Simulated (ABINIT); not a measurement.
Entries from a set of simulations; values are calculated unless marked as measured.

**InP (F-43m): third-order response**

It takes space group F-43m (No. 216, cubic). The conventional cell has a = 5.727 Å, b = 5.727 Å, c = 5.727 Å, α = 90.00°, β = 90.00°, γ = 90.00°. Nearest to In lie 4 P at 2.48 Å. P has 4 In at 2.48 Å nearest. Farther neighbours are not listed.

```xyz
2
Lattice="-2.8637 0.0000 2.8637 0.0000 2.8637 2.8637 -2.8637 2.8637 0.0000" Properties=species:S:1:pos:R:3 pbc="T T T"
In    0.0000    0.0000    0.0000
P    -1.4318    1.4318    1.4318
```

| Item | Value |
| --- | --- |
| method | DFT LDA, scalar-relativistic, plane waves, HGH norm-conserving pseudopotentials |
| program | ABINIT 10.8.3 |
| settings of one run | cutoff 24 Ha, 6×6×6 k-mesh, nonlocal form Legendre, fixed occupations, q point (0, 0, 0), field response on, Raman on, tolvrs 1.00e-10 |
| notes | The database entry behind the starting cell differs from later determinations by our own check (0.1 to 0.3 % short, probably kX units). The program’s warnings: Pseudopotential file pspxc: 1, not equal TO input ixc: 7 
 and input ival=0 not equal disk file ival=4
. These are harmonic frequencies at zero temperature: anharmonic shifts and linewidths and thermal expansion are left out. The HGH files keep few electrons and have no core correction, which is cheap but rough for In. |
| space group after relaxation | F-43m |
| volume per atom | 23.5 Å³ |
| highest optical zone-centre mode (no LO-TO term) | 311.5 cm⁻¹ |
| highest mode moved by the LO-TO term | 348.8 cm⁻¹ |
| mean high-frequency dielectric constant | 9.70 |
| largest Born charge in size (third of the trace) | 2.36 e |
| mean static dielectric constant | 12.2 |
| imaginary optical modes at the zone centre (no q mesh in this session) | none |

The largest Raman activity of InP (F-43m) lies at 312 cm⁻¹ and the strongest infrared line at 312 cm⁻¹ (transverse modes). At the LDA level the optical modes of InP (F-43m) at the zone centre (no LO-TO term) lie at 312 cm⁻¹.

Wall times in the study that this comes from, which may hold more runs than are used here (ABINIT, LDA, InP, 2 atoms), on shared hosts:

| run | k-mesh | cutoff | hardware | runs | wall time |
| --- | --- | --- | --- | --- | --- |
| single point | 6×6×6 | 24 Ha | 4 MPI ranks of Arm Neoverse V2 | 2 | 1.9 to 2.1 s each |
| relax cell and atoms | 8×8×8 | 31 Ha | 4 MPI ranks of Arm Neoverse V2 | 1 | 17 s |
| non-self-consistent bands | 8×8×8 | 24 Ha | 4 MPI ranks of Arm Neoverse V2 | 1 | 1.9 s |
| zone-centre linear response | 6×6×6 | 24 Ha | 4 MPI ranks of Arm Neoverse V2 | 1 | 2.9 min |
| zone-centre analysis | 6×6×6 | 24 Ha | 1 thread of Arm Neoverse V2 | 2 | 0.68 to 0.69 s each |

Each time is that of one step. Some steps read the files of earlier runs, which need not all be listed here.

[Host names and launcher messages were left out of these logs when they were recorded.]

[Logs are printed without paths, hosts, clocks, repeated set-up lines and the standing remarks that a program may print on its own settings, such as how far it seeks lower states.]

[Hosts, paths, dates, database ids (printed as entryN), source tags and the programs' standing remarks are cut or masked in the printed files.]
